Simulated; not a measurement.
# Preparing ZnS (F-43m) as a host crystal

Before any defect goes in: ZnS (F-43m) at rest, and how it screens a charge.

Method: plane-wave PAW DFT, r2SCAN; relaxation of the host's cell and atoms; PAW set soft_1, in the first sound run; inputs show where later runs differ.

## 1. The structure

The structure is cubic, space group F-43m (No. 216). The conventional cell has a = 5.387 Å, b = 5.387 Å, c = 5.387 Å, α = 90.00°, β = 90.00°, γ = 90.00°. Nearest to Zn lie 4 S at 2.33 Å. Nearest to S lie 4 Zn at 2.33 Å. Farther neighbours and most contacts between anions are not listed.

## 2. Host cell relaxation

Lattice and positions are set free, within the symmetry that the program keeps.

Input file cell/input.yaml:

```yaml
crystal:
  lattice:
    - [0.0, 2.6936829, 2.6936829]
    - [2.6936829, 0.0, 2.6936829]
    - [2.6936829, 2.6936829, 0.0]
  atoms:
    - { symbol: Zn, position: [0.0, 0.0, 0.0] }
    - { symbol: S, position: [0.75, 0.75, 0.75] }
basis:
  ecutwfc: 500
  xc_grid: 2
hamiltonian:
  xc: r2scan
  pseudopotentials: { kind: paw, paw: { folder: soft_1 } }
kpoints:
  mp_grid: { grid: [9, 9, 9] }
scf:
  occupations: { method: fixed }
  max_iter: 100
relax:
  f_tol: 0.005
  max_steps: 60
  cell: {}
output:
  forces: true
  stress: true
checkpoint:
  write: "../cell.run"
  compress: false
  write_wavefunctions: false
  write_every: 100000
```

Command:

```bash
$ dft run input.yaml --threads 32 --pin off --max-ram 84787MiB --backend cuda --events-out ev --progress --plain --runs-dir out --max-vram 78GiB
```

Numbers of over 12 decimals in the logs are rounded to 6 here.

Log:

```text
[... repeated set-up lines and file paths are left out, and long positions are rounded to six places ...]
Engine: dft, aarch64-unknown-linux-gnu
Pseudopotentials: kind: paw
Pseudopotential: Zn, paw, valence charge 12, recommended cutoff 500 eV (meta_gga), soft_1/Zn.paw
Pseudopotential: S, paw, valence charge 6, recommended cutoff 500 eV (meta_gga), soft_1/S.paw
Functional definition: r2SCAN
  parameter k0 = 0.174
  parameter k1 = 0.065
  parameter a1 = 4.9479
  exchange = r2scan_x(k0 = k0, k1 = k1, a1 = a1)
  correlation = r2scan_c
[...]
Crystal: 2 atoms, lattice volume = 39.090 Å³
Basis set: ecut = 500 eV, 965 PW (Γ), exchange–correlation on 60×60×60 points (8 copies of the dense FFT grid, shifted against one another)
Bands: 13, of which v1, the nominal top of the filled ones, is band 9 counted from 1 (8 counted from 0)
Symmetry: 24 space group operations
Space group: F-43m (ITA 216), of the structure as read, at distance tolerance 3.4e-5 Å
k-points: 35 of 729 (time reversal used)
Non-local potential: Zn, projectors of the file, l = 0: 2, l = 1: 2, l = 2: 3, l = 3: 1
Non-local potential: S, projectors of the file, l = 0: 2, l = 1: 2, l = 2: 1
PAW form: soft (Blöchl's): semilocal exchange-correlation on the pseudo side does not see the compensation charge
PAW frozen core: Zn, regenerated for the run's functional (the file was generated under x = pbe(κ = 0.804, μ = 0.219515), c = pbe(β = 0.066725))
PAW frozen core: S, regenerated for the run's functional (the file was generated under x = pbe(κ = 0.804, μ = 0.219515), c = pbe(β = 0.066725))
PAW one-centre angular grid: Zn, 590 points (default); XC on 160 Gauss nodes
PAW one-centre angular grid: S, 302 points (default); XC on 160 Gauss nodes
Initial density: superposition of atomic densities (chi_scale 0.1, normalization cell, long waves kept (reshape's long-wave potential 0.00 eV rms))
Initial wavefunctions: pseudopotential atomic-orbital guess
[...]
Functional: x = r2scan, c = r2scan; τ floored in thin density (d = 2e-4 eV/Å³)
SCF iter   1: F=—  HF=-4233.503194 eV  |Δ(HF+E_count)|=         —  Δρ=5.35e-2  dr2=5.90e-1  dr2_τ=1.41e-2  Hψ=2714
preconditioner: auto → none  [insulator: Δε(μ)=2.791 eV  Ē_g=13.434 eV  n_scr=14 (ndim 8)  ℏωp=25.2 eV  f_vac=0.000  ε∞_Penn≈4.5]
SCF iter   2: F=—  HF=-4233.459638 eV  |Δ(HF+E_count)|=   4.36e-2  Δρ=1.59e-2  dr2=6.35e-2  dr2_τ=1.45e-3  Hψ=1103
[...]
SCF iter   7: F=-4233.452042 eV  HF=-4233.452042 eV  |Δ(HF+E_count)|=   1.31e-7  Δρ=8.59e-6  dr2=1.42e-8  dr2_τ=6.97e-10  Hψ=1888
SCF 1 converged in 7 iterations: F = -4233.452042 eV  dr2 = 1.42e-8
  greatest PAW one-centre occupation: 0.983 electrons in one spin orbital (limit 2), on the Zn atom at site 0 (counted from 0), in its partial waves of l = 2
relax step   1: F+E_penalty+E_count = -4233.45204195 eV  Δ(F+E_penalty+E_count) = +0.000e0 eV  max|allowed force component| = 1.388e-16 eV/Å  Δτ_max = 0.0000 Å  P = +0.130 GPa  Ω = 39.090 Å³  (7 SCF iters, dr2 threshold 1.00e-7 eV, accepted)
[... the SCF cycles and remarks between the steps are left out from here to the last step ...]
relax step   2: F+E_penalty+E_count = -4233.45205112 eV  Δ(F+E_penalty+E_count) = -9.165e-6 eV  max|allowed force component| = 6.014e-17 eV/Å  Δτ_max = 0.0000 Å  P = +0.053 GPa  Ω = 39.129 Å³  energy of the carried Pulay correction = -1.273e-5 eV  (3 SCF iters, dr2 threshold 4.23e-8 eV, accepted)
relax step   3: F+E_penalty+E_count = -4233.45204682 eV  Δ(F+E_penalty+E_count) = +4.297e-6 eV  max|allowed force component| = 6.303e-17 eV/Å  Δτ_max = 0.0000 Å  P = +0.001 GPa  Ω = 39.155 Å³  energy of the carried Pulay correction = -2.138e-5 eV  (4 SCF iters, dr2 threshold 6.91e-9 eV, accepted)
[...]
iter 1 solved again at ethr=2.76e-7 eV; its pass at ethr=3.10e-3 eV (dr2=4.97e-5 eV) is discarded
SCF iter   1: F=—  HF=-4233.452029 eV  |Δ(HF+E_count)|=         —  Δρ=6.66e-6  dr2=8.84e-9  dr2_τ=6.61e-10  Hψ=4115
eigensolver tolerance schedule: the retry pair's looser diagonalisation over-reported the residual by 5621.27 of it (diagonalisation noise at 1.00 of the residual, at the tolerance the schedule requests for it); [...]
[...]
SCF iter   2: F=—  HF=-4233.452065 eV  |Δ(HF+E_count)|=   3.65e-5  Δρ=1.42e-6  dr2=5.07e-10  dr2_τ=2.32e-10  Hψ=1090
SCF iter   3: F=—  HF=-4233.452065 eV  |Δ(HF+E_count)|=  4.91e-11  Δρ=1.49e-6  dr2=3.52e-10  dr2_τ=1.55e-11  Hψ=768
SCF iter   4: F=—  HF=-4233.452065 eV  |Δ(HF+E_count)|=  6.00e-11  Δρ=5.78e-7  dr2=1.24e-10  dr2_τ=8.77e-12  Hψ=735
SCF iter   5: F=-4233.452065 eV  HF=-4233.452065 eV  |Δ(HF+E_count)|=  5.46e-11  Δρ=1.62e-7  dr2=5.27e-12  dr2_τ=8.46e-13  Hψ=3579
SCF 4 converged in 5 iterations: F = -4233.452065 eV  dr2 = 5.27e-12
relax step   4: F+E_penalty+E_count = -4233.45206508 eV  Δ(F+E_penalty+E_count) = -1.826e-5 eV  max|allowed force component| = 6.939e-17 eV/Å  Δτ_max = 0.0000 Å  P = +0.001 GPa  Ω = 39.155 Å³  stress off target by 1.17e-3 GPa  SCF on the basis re-selected at this cell (its energy is not comparable with the rows above)  (5 SCF iters)
basis re-selected at this cell: Δ(F+E_penalty+E_count) = -1.826e-5 eV, ΔP = +0.001 GPa vs the last step (what re-selecting the basis moved, of the pressure what is left beyond the Pulay correction that the steps carried, after the strain that the cell walked [...]
SCF converged after 5 iterations
Free energy (F): -4233.452065 eV
Harris-Foulkes:  -4233.452065 eV  (|F-HF|=3.64e-12)
Internal energy: -4233.452065 eV  (E = F + TS)
E sigma→0 (E₀):  -4233.452065 eV
Fermi energy:    5.590570 eV
--- Per-component energies (eV) ---
  E_band       = -1.603522
  E_kinetic    = 251.814457
  E_local      = -2269.694405  (includes V_loc(G=0)·N_el)
  E_nonlocal   = 860.787904
  E_hartree    = 867.778651
  E_xc         = -153.912418
  E_vxc        = -140.429735  (∫ρ·V_xc dr)
  E_paw        = -2533.374301  (= ΣΔE_a)
  E_vpaw       = -446.455436  (= ΣTr[D̂ρ^β])
  E_aug_tail   = 0.000068  (compensation charges beyond the density's cutoff)
  E_vtau       = 6.816389  (kinetic-family band-sum trace: ∫τ·v_τ [+ j·A + Jᵃ·Aᵃ] dr)
  E_ewald      = -1256.559637
  E_core_change = -0.292384  (= ΣΔE_core)
  E_smearing   = -0.000000  (= −TS)
  E_closure    = 0.000000  (closes the sum)
  Σ components = -4233.452065   (vs F -4233.452065, Δ=0.00e0)
--- Forces (eV/Å), atoms counted from 1 ---
  atom   1  Zn    -0.00000000     0.00000000     0.00000000
  atom   2  S      0.00000000    -0.00000000    -0.00000000
  max |Σ_I F_I| component: 5.55e-17 eV/Å
--- Stress (GPa, compression-positive) ---
        0.001168      -0.000000      -0.000000
       -0.000000       0.001168      -0.000000
       -0.000000       0.000000       0.001168
  P = ⅓ Tr σ = 0.0012 GPa (0.012 kbar)
--- Band table (eV; the first three rows and the last of 35) ---
  k-point 0: bands = ["-8.1479", "-0.9406", "-0.9406", "-0.9406", [... 5 left out ...] "8.2877", "12.4502", "12.4502", "12.4502"]
  k-point 1: bands = ["-8.0507", "-0.9389", "-0.9227", "-0.9227", [... 5 left out ...] "8.9626", "12.3549", "12.6649", "12.6649"]
  [... further k-points left out ...]
--- Relaxed structure (3 steps of the walk, 3 accepted, 1 SCFs on fresh bases) ---
  F+E_penalty+E_count = -4233.45206508 eV   max|allowed force component| = 6.939e-17 eV/Å   (the final SCF, on the basis selected at the relaxed cell)
  cell:  # Å, volume = 39.1547 Å³
    - [0, 2.695161, 2.695161]
    - [2.695161, 0, 2.695161]
    - [2.695161, 2.695161, 0]
  atoms:
    - { symbol: Zn, position: [0, 0, 0] }
    - { symbol: S, position: [0.75, 0.75, 0.75] }
```

The job ended after 2.4 s (1 × NVIDIA GB200 with 32 threads of Arm Neoverse V2, shared host; peak memory 0.97 GiB; 7.3 s of CPU time).

Little changed from the start: no atom moved by 0.005 Å and no cell edge by 0.1 %.

Numbers from this step:

* pressure: 0.001168 GPa

## 3. Dielectric tensors of the host

The response to a uniform electric field gives the electronic dielectric tensor.

This step: plane-wave PAW DFPT, PBEsol; dielectric tensors, Born charges and zone-centre modes of the host; PAW set soft_1.

Input file eps/input.yaml:

```yaml
crystal:
  lattice:
    - [0.0, 2.6951612582, 2.6951612582]
    - [2.6951612582, 0.0, 2.6951612582]
    - [2.6951612582, 2.6951612582, 0.0]
  atoms:
    - { symbol: Zn, position: [0.0, 0.0, 0.0] }
    - { symbol: S, position: [0.75, 0.75, 0.75] }
basis:
  ecutwfc: 420
hamiltonian:
  xc: pbesol
  pseudopotentials: { kind: paw, paw: { folder: soft_1 }, xc_functional: pbe }
kpoints:
  mp_grid: { grid: [8, 8, 8] }
scf:
  occupations: { method: fixed }
  max_iter: 100
phonons:
  method: dfpt
  dielectric: true
  rigid_motions: translations
```

Log:

```text
[...]
device memory: the entry about to start is reckoned to put 1.4 GiB on a device that reports 169.2 GiB free (of which the cap on the GPU budget leaves the run 78.0 GiB)
GPU FFT provider: cuFFT
GPU libraries: cuBLAS 13.8.1, cuFFT 12.4.0, cuSOLVER 12.3.2
GPU matrix products: emulated (plane waves: as basis.precision tells), large ones in fixed point in workspaces of 1.00 GiB
Crystal: 2 atoms, lattice volume = 39.155 Å³
Basis set: ecut = 420 eV, 749 PW (Γ), exchange–correlation on 54×54×54 points (8 copies of the dense FFT grid, shifted against one another)
Bands: 13, of which v1, the nominal top of the filled ones, is band 9 counted from 1 (8 counted from 0)
Symmetry: 24 space group operations
k-points: 95 of 512 (irreducible under 4 space group operations, time reversal used)
[...]
GPU buffer pool allocated for 19683 grid points (all kernels)
GPU transforms: local potential and band sums: pruned to the plane-wave sphere, on 25×25×25
[...]
SCF iter   1: F=—  HF=-4167.522020 eV  |Δ(HF+E_count)|=         —  Δρ=3.86e-2  dr2=3.30e-1  Hψ=7356
[...]
SCF iter   9: F=-4167.437280 eV  HF=-4167.437280 eV  |Δ(HF+E_count)|=  9.73e-11  Δρ=1.69e-7  dr2=7.37e-12  Hψ=9703
SCF 1 converged in 9 iterations: F = -4167.437280 eV  dr2 = 7.37e-12
[...]
the response reads at least the filled bands of the reference SCF and the lowest empty band at each k-point, and that SCF's band table does not vouch for those bands. The notice of the band table in this run's record says why
DFPT response loops at Γ: preconditioner auto → none (the input reference at scf.mixing.eps_inf says where Resta's filter doesn't serve); β = 0.50; Broyden in place of MSR1
── the response to a field inside a basis, on 8×8×8 k-points: an SCF that follows is theirs, and a resumed run solves both again ──
Bands: 10, of which v1, the nominal top of the filled ones, is band 9 counted from 1 (8 counted from 0)
k-points: 60 of 512 (irreducible under 6 space group operations, time reversal used)
[...]
Eigensolver: Dense (60 Hₖ)
SCF iter   1: F=—  HF=-4167.438015 eV  |Δ(HF+E_count)|=         —  Δρ=3.20e-4  dr2=1.37e-5
[...]
SCF iter   4: F=-4167.438011 eV  HF=-4167.438011 eV  |Δ(HF+E_count)|=   1.17e-5  Δρ=1.70e-5  dr2=5.57e-8
SCF 1 converged in 4 iterations: F = -4167.438011 eV  dr2 = 5.57e-8
[...]
WARN: field response: ε∞ stands inside a basis, on 8×8×8 points; [...]
SCF converged after 9 iterations
Free energy (F): -4167.437280 eV
[...]
Internal energy: -4167.437280 eV  (E = F + TS)
E sigma→0 (E₀):  -4167.437280 eV
Fermi energy:    5.769627 eV
[...]
--- Band table (eV; the first three rows and the last of 95) ---
[...]
[... further k-points left out ...]
--- Phonons (Γ-DFPT): 2 representative perturbations + reference, on 95 of 512 k-points (Σ response iterations 11) ---
  k mesh reduced under 4 symmetry operations, with k and −k counted as one. Each operation leaves every solved perturbation unchanged. A smaller set is not considered because the run solves the response to a homogeneous field
  ASR residual: 1.305e-4 → 0.000e0 eV/Å²; symmetrization residual: 7.289e-6 eV/Å²
  ASR residual per site (eV/Å²): 1.31e-4 1.16e-4
  Γ frequencies (cm⁻¹): 0.00 0.00 0.00 269.49 269.49 269.49
  ε∞ (high-frequency dielectric tensor):
        6.093818    -0.000000    -0.000000
       -0.000000     6.093818     0.000000
       -0.000000     0.000000     6.093818
  ε⁰ (static dielectric tensor: ions relaxed, cell fixed):
        9.210369    -0.000000     0.000000
       -0.000000     9.210369     0.000000
        0.000000     0.000000     9.210369
  ε⁰ − ε∞ (ionic part):
        3.116551    -0.000000     0.000000
       -0.000000     3.116551     0.000000
        0.000000     0.000000     3.116551
  softest optical mode at Γ: 269.49 cm⁻¹; the repairs (sum rule, projections) moved no ω² at Γ by more than (1.16 cm⁻¹)²
  Born effective charges Z* (e; rows j = field, columns β = displacement):
    site 0:
         1.96829   -0.00000    0.00000
        -0.00000    1.96829    0.00000
         0.00000    0.00000    1.96829
    site 1:
        -1.96829    0.00000   -0.00000
         0.00000   -1.96829   -0.00000
        -0.00000   -0.00000   -1.96829
  Z* charge neutrality: 3.054e-4 e pre-enforcement
  solved inside a basis spanned on kpoints, on 8×8×8 k-points, its susceptibility summed on 12×12×12: ε∞ is read to err by 1.6e-2, Z* by 1.3e-2 e (field_mesh: kpoints solves on kpoints); Z* is corrected for what the basis lacks
  optical modes at Γ without the LO–TO term, one row a degenerate level:
      ω (cm⁻¹)  modes    IR ((D/Å)²/amu)
        269.49      3            12.4650
  optical modes at Γ + LO–TO along q̂ = [1.0000, 0.0000, 0.0000]:
      ω (cm⁻¹)  modes    IR ((D/Å)²/amu)
        269.49      2             8.3100
        331.31      1             4.1550
  optical modes at Γ + LO–TO along q̂ = [0.0000, 1.0000, 0.0000]:
      ω (cm⁻¹)  modes    IR ((D/Å)²/amu)
        269.49      2             8.3100
        331.31      1             4.1550
  optical modes at Γ + LO–TO along q̂ = [0.0000, 0.0000, 1.0000]:
      ω (cm⁻¹)  modes    IR ((D/Å)²/amu)
        269.49      2             8.3100
        331.31      1             4.1550
```

Run time: 7.2 s. Hardware: 1 × NVIDIA GB200 with 32 threads; peak memory 1.4 GiB.

Electronic dielectric tensor:

```
6.09 0.00 0.00
0.00 6.09 0.00
0.00 0.00 6.09
```

Static dielectric tensor:

```
9.21 0.00 0.00
0.00 9.21 0.00
0.00 0.00 9.21
```

The electronic dielectric tensor is isotropic, 6.09. The static dielectric tensor is isotropic, 9.21.

## 4. Host on a dense mesh

This step: plane-wave PAW DFT, r2SCAN; single point of the defect-free host, a test of the k-point sampling; PAW set soft_1.

Input file dense/input.yaml:

```yaml
crystal:
  lattice:
    - [0.0, 2.6951612582, 2.6951612582]
    - [2.6951612582, 0.0, 2.6951612582]
    - [2.6951612582, 2.6951612582, 0.0]
  atoms:
    - { symbol: Zn, position: [0.0, 0.0, 0.0] }
    - { symbol: S, position: [0.75, 0.75, 0.75] }
basis:
  ecutwfc: 500
  xc_grid: 2
hamiltonian:
  xc: r2scan
  pseudopotentials: { kind: paw, paw: { folder: soft_1 } }
kpoints:
  mp_grid: { grid: [9, 9, 9] }
scf:
  occupations: { method: fermi_dirac, width: 0.01 }
  max_iter: 100
  lower_state_search: "off"
checkpoint:
  write: "../dense.run"
  compress: false
  write_wavefunctions: false
  write_every: 100000
```

Log:

```text
[...]
GPU FFT provider: cuFFT
GPU libraries: cuBLAS 13.8.1, cuFFT 12.4.0, cuSOLVER 12.3.2
[...]
Crystal: 2 atoms, lattice volume = 39.155 Å³
Basis set: ecut = 500 eV, 965 PW (Γ), exchange–correlation on 60×60×60 points (8 copies of the dense FFT grid, shifted against one another)
Bands: 13, of which v1, the nominal top of the filled ones, is band 9 counted from 1 (8 counted from 0)
Symmetry: 24 space group operations
[...]
k-points: 35 of 729 (time reversal used)
[...]
GPU buffer pool allocated for 27000 grid points (all kernels)
GPU transforms: local potential: pruned to the plane-wave sphere, on 27×27×27; band sums: pruned to the plane-wave sphere, on 30×30×30
[...]
SCF iter   1: F=-4233.257686 eV  HF=-4233.503363 eV  |Δ(HF+E_count)|=         —  Δρ=5.35e-2  dr2=5.90e-1  dr2_τ=1.40e-2  Hψ=3529
[...]
SCF iter   7: F=-4233.452065 eV  HF=-4233.452065 eV  |Δ(HF+E_count)|=   1.43e-7  Δρ=9.14e-6  dr2=1.76e-8  dr2_τ=6.78e-10  Hψ=1238
SCF 1 converged in 7 iterations: F = -4233.452065 eV  dr2 = 1.76e-8
[...]
SCF converged after 7 iterations
Free energy (F): -4233.452065 eV
[...]
Internal energy: -4233.452065 eV  (E = F + TS)
E sigma→0 (E₀):  -4233.452065 eV
Fermi energy:    6.944665 eV
[...]
```

It took 0.96 s on 1 × NVIDIA GB200 with 32 threads; peak memory 1.1 GiB.

[end of part 1 of 2]

[Logs are printed without paths, hosts, clocks, repeated set-up lines and the standing remarks that a program may print on its own settings, such as how far it seeks lower states.]

[Hosts, paths, dates, database ids (printed as entryN), source tags and the programs' standing remarks are cut or masked in the printed files.]

[Runs of the host that timed out are not shown.]

[For some hosts the program warned that the k-mesh of the response run may be too coarse for force constants and the static dielectric constant; such warnings are not always shown.]
